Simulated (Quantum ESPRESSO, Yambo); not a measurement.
# AlP (F-43m): G0W0 with Yambo, start to end, part 3 of 3

Wanted: ground state, empty states, screening and self-energy for AlP (F-43m).

Quantum ESPRESSO 7.5 and Yambo 5.3.0; PBE and many-body steps on it, plane waves. Known limits of the many-body steps: not at the basis limit; coarse k mesh.

So far. Step 3 (Bands along the symmetry lines): The gap is 1.587 eV, as in the run before at this level. Step 4 (Empty states on the mesh, 4×4×4 mesh, 174 bands): On this mesh the gap is 1.588 eV.

## Step 6: Screening and self-energy, 4×4×4 mesh, 174 bands, screening to 210.9 eV

Now the one-shot GW correction: screening in the RPA, then the self-energy of the levels asked for.

This step: G0W0 on PBE, plane waves, norm-conserving pseudopotentials.

File gw1.in:

```
HF_and_locXC
gw0
dyson
ppa
em1d
rim_cut
RandQpts= 1000000
RandGvec= 1 RL
EXXRLvcs= 36 Ry
VXCRLvcs= 144 Ry
Chimod= "HARTREE"
% BndsRnXp
 1 | 174 |
%
NGsBlkXp= 15.5 Ry
% LongDrXp
 1 | 1 | 1 |
%
% GbndRnge
 1 | 174 |
%
DysSolver= "n"
ExtendOut
PPAPntXp= 27.21138 eV
% QPkrange
 1 | 1 | 3 | 6 |
 7 | 7 | 3 | 6 |
%
```

Run with:

```console
$ OMP_NUM_THREADS=1 mpirun -n 4 yambo -F gw1.in -J gw1 -C gw1 > gw1.log
```

Log:

```text
 Yambo, version 5.3.0

 [02] CORE Variables Setup
 =========================

  [... cell, symmetries and grids as in the set-up ...]

  [02.05] Energies & Occupations
  ==============================

  [X] === General ===
  [X] Electronic Temperature                        :  0.000000  0.000000 [eV K]
  [X] Bosonic    Temperature                        :  0.000000  0.000000 [eV K]
  [X] Finite Temperature mode                       : no
  [X] El. density                                   :  0.19520E+24 [cm-3]
  [X] Fermi Level                                   :  4.968675 [eV]

  [X] === Gaps and Widths ===
  [X] Conduction Band Min                           :  1.587504 [eV]
  [X] Valence Band Max                              :  0.000000 [eV]
  [X] Filled Bands                                  :   4
  [X] Empty Bands                                   :    5  174
  [X] Direct Gap                                    :  3.223039 [eV]
  [X] Direct Gap localized at k                     :  1
  [X] Indirect Gap                                  :  1.587504 [eV]
  [X] Indirect Gap between kpts                     :   1   7
  [X] Last valence band width                       :  2.793078 [eV]
  [X] 1st conduction band width                     :  2.732310 [eV]

 [03] Transferred momenta grid and indexing
 ==========================================

 IBZ Q-points                                      :   8
 BZ  Q-points                                      :   64

 K/Q-points units:
 rlu = crystal or reduced units; cc = cartesian coordinates; iku = interal k-units

 Q [1]          [rlu]:  0.000000  0.000000  0.000000
 Q [2]          [rlu]: -0.18140E-16 -0.18140E-16  0.25000
 Q [3]          [rlu]:  0.36281E-16  0.36281E-16 -0.50000
 Q [4]          [rlu]:  0.24945E-16  0.25000      0.25000
 Q [5]          [rlu]:  0.27547E-16  0.25000      0.50000
 Q [6]          [rlu]:  0.85251E-17  0.25000     -0.25000
 Q [7]          [rlu]: -0.49889E-16 -0.50000     -0.50000
 Q [8]          [rlu]:  0.250000 -0.500000 -0.250000

 [04] Coloumb potential Random Integration (RIM)
 ===============================================

  [04.01] RIM initialization
  ==========================

  * Diagonal components only detected *

  8 x (sBL volume)        :  0.112110 [a.u.]
  sBZ random points       :  1000000
  Points outside the sBZ  :   7999624
  RL volume               :  0.896880 [a.u.]
  Integrated volume       :  0.896922 [a.u.]

  [04.02] RIM integrals
  =====================

  Gamma point sphere radius             :  0.087465 [a.u.]
  Points outside the sphere             :   799635
  [Int_sBZ(q=0) 1/q^2]*(Vol_sBZ)^(-1/3) =:  7.763403
                                 should be <:  7.795600

  Summary of Coulomb integrals for non-metallic bands |Q|[au] RIM/Bare

  Q [1] 0.100000E-4 0.995870 * Q [2] 0.263062 1.064252
  Q [4] 0.303758 1.062849 * Q [6] 0.429579 1.026105
  Q [5] 0.503726 1.018634 * Q [3] 0.526125 1.016899
  Q [7] 0.607517 1.013477 * Q [8] 0.679224 1.010478

 [05] Dipoles
 ============

  [05.01] Setup: observables and procedures
  =========================================

 [06] Dynamic Dielectric Matrix (PPA)
 ====================================

 [WR./gw1//ndb.pp]---------------------------------------------------------------
  Brillouin Zone Q/K grids (IBZ/BZ)                :    8   64    8   64
  RL vectors                                       :  1411 [WF]
  Coulomb cutoff potential                         : none
  Electronic Temperature                           :  0.000000 [K]
  Bosonic    Temperature                           :  0.000000 [K]
  PPA    diel. fun.  energies                      : Perdew, Burke & Ernzerhof(X)+Perdew, Burke & Ernzerhof(C)
  wavefunctions                                    : Perdew, Burke & Ernzerhof(X)+Perdew, Burke & Ernzerhof(C)
  Global Gauge                                     : length
  X matrix size                                    :   331
  X band range                                     :    1  174
  X e/h energy range                               : -1.000000 -1.000000 [eV]
  X Time ordering                                  : R
  X Hxc Kernel                                     : HARTREE
  X Drude frequency                                :  0.000000  0.000000
  X poles                                          :  100.0000 [o/o]
  RL vectors in the sum                            :  1411
  [r,Vnl] included                                 : yes
  Field direction                                  :  0.577350E-5  0.577350E-5  0.577350E-5
  BZ energy Double Grid                            : no
  BZ energy DbGd points                            : 0
  BZ Q point size factor                           : -1.000000
  X Optical Averaged directions                    : none

 [07] Local Exchange-Correlation + Non-Local Fock
 ================================================

 [VXC] Plane waves :   7991
 [EXS] Plane waves :  1037

 QP @ state[ 1 ] K range:  1  1
 QP @ state[ 1 ] b range:   3   6
 QP @ state[ 2 ] K range:   7   7
 QP @ state[ 2 ] b range:   3   6

 [xc] Functional : Perdew, Burke & Ernzerhof(X)+Perdew, Burke & Ernzerhof(C)
 [xc] LIBXC used to calculate xc functional
  PP Number of Atomic Species                      :  2
  NLCC RL compoments                               :   7991
  PP Number of Atomic Species                      :  2
  NLCC RL compoments                               :   7991

 [xc] E_xc :  -2.503454 [Ha]
      E_xc :  -5.006909 [Ry]

  Local XC kind (lXC) : Perdew, Burke & Ernzerhof(X)+Perdew, Burke & Ernzerhof(C)
  Non-Local XC kind (nlXC) : Hartree-Fock

  Corrections @ K [1] :  [eV]
 <3|nlXC|3> = -14.05255  0.33881E-17 <3|lXC|3> = -11.88841 -0.21389E-16
 <4|nlXC|4> = -14.05258 -0.13416E-16 <4|lXC|4> = -11.88841 -0.59005E-16
 <5|nlXC|5> = -5.535959  0.57290E-17 <5|lXC|5> = -10.04539  0.18882E-15
 <6|nlXC|6> = -4.936246  0.20172E-17 <6|lXC|6> = -9.510987  0.000000

  Corrections @ K [7] :  [eV]
 <3|nlXC|3> = -13.95446  0.41686E-17 <3|lXC|3> = -10.94731  0.47204E-16
 <4|nlXC|4> = -13.95443  0.51493E-17 <4|lXC|4> = -10.94731 -0.47204E-16
 <5|nlXC|5> = -4.516146 -0.28903E-17 <5|lXC|5> = -8.245039 -0.10031E-15
 <6|nlXC|6> = -4.985871  0.33394E-17 <6|lXC|6> = -8.972072 -0.35403E-16

 [08] Dyson equation: Newton solver
 ==================================

  [08.01] G0W0 (W PPA)
  ====================

  [  GW  ] Bands range     :    1  174
  [GW/PPA] G damping       :  0.100000 [eV]

  QP @ state[ 1 ] K range:  1  1
  QP @ state[ 1 ] b range:   3   6
  QP @ state[ 2 ] K range:   7   7
  QP @ state[ 2 ] b range:   3   6

   Sc/G bands                                       :    1  174
   Sc/G damping                                     :  0.100000 ev
   Sc bands terminator                              : no
   Sx RL components                                 :  1037

   QP @ state[ 1 ] K range                          :  1  1
   QP @ state[ 1 ] b range                          :   3   6
   QP @ state[ 2 ] K range                          :   7   7
   QP @ state[ 2 ] b range                          :   3   6
   GF energies kind                                 : Perdew, Burke & Ernzerhof(X)+Perdew, Burke & Ernzerhof(C)
   GF WF`s kind                                     : Perdew, Burke & Ernzerhof(X)+Perdew, Burke & Ernzerhof(C)
   Xs energies kind                                 : Perdew, Burke & Ernzerhof(X)+Perdew, Burke & Ernzerhof(C)
   Xs WF`s kind                                     : Perdew, Burke & Ernzerhof(X)+Perdew, Burke & Ernzerhof(C)

 [11] Game Over & Game summary
```

This step gave:

```
G0W0 gap on the points computed              : 2.427 eV
starting gap on the mesh                     : 1.588 eV
k of the valence top                         : 0, 0, 0
k of the conduction bottom                   : 0, -0.5, -0.5
least direct G0W0 gap on the computed points : 4.153 eV
Z at the valence top                         : 0.7735
Z at the conduction bottom                   : 0.8012
```

The gap on the mesh goes from 1.59 eV to 2.43 eV, a correction of +0.84 eV.

Limits: finite bands, cutoff and mesh; coarse k mesh. v1 is the top filled band, c1 the lowest empty one. The levels before and after the correction (eV, zero at the valence-band top of each column):

```
           conduction bottom  valence top
Kohn-Sham               1.59         0.00
     G0W0               2.43         0.00
```

```
                         level  energy (eV)
Kohn-Sham              Γ v2-v1        0.000
Kohn-Sham                 Γ c1        3.223
Kohn-Sham                 Γ c2        4.548
Kohn-Sham  (0 -0.5 -0.5) v2-v1       -2.091
Kohn-Sham     (0 -0.5 -0.5) c1        1.587
Kohn-Sham     (0 -0.5 -0.5) c2        2.472
     G0W0              Γ v2-v1        0.000
     G0W0                 Γ c1        4.153
     G0W0                 Γ c2        5.563
     G0W0  (0 -0.5 -0.5) v2-v1       -2.187
     G0W0     (0 -0.5 -0.5) c1        2.427
     G0W0     (0 -0.5 -0.5) c2        3.434
```

## Step 7: Where the time went

Times are wall times on the hardware named with each run, good to a factor of about two.

```
                          step     time  memory (GiB)
                  ground state    1.5 s          0.05
bands along the symmetry lines    1.8 s          0.05
      empty states on the mesh    4.7 s          0.24
```

## Step 8: What came out

| Property | Result |
| --- | --- |
| PBE gap | 1.59 eV, indirect |
| G0W0 gap on the mesh | 2.43 eV |
| GW settings | 4×4×4 mesh, 174 bands, screening to 210.9 eV, Godby-Needs plasmon pole |
| known limits | not at the basis limit; coarse k mesh |

**Reading.** G0W0 moves the gap on the mesh from 1.59 eV to 2.43 eV (+0.84 eV), with Z of 0.77 and 0.80 at the edges. Only 2 of the mesh's irreducible points were corrected, so a valley elsewhere could overtake. The dearest step here is «screening and self-energy». Bands and cutoff are finite, so the gap is not at the basis limit. The miss can reach some tenths of an eV and take either sign; the mesh is an error of its own. In the G0W0 run levels were corrected at 2 k points alone, so a gap called «on the mesh» is the least over those, and an edge elsewhere would be missed. The 4×4×4 mesh is coarse for this cell, which bears on the long-range parts of exchange and screening.

[Paths, hosts, dates, memory and timing lines, banners, echoed tables and standing remarks are left out of the program output.]

[Logs are printed without paths, hosts, clocks, repeated set-up lines and the standing remarks that a program may print on its own settings, such as how far it seeks lower states.]

[Runs of the session that timed out or met a known fault of the program may be left out.]

[Hosts, paths, dates, database ids (printed as entryN), source tags and the programs' standing remarks are cut or masked in the printed files.]
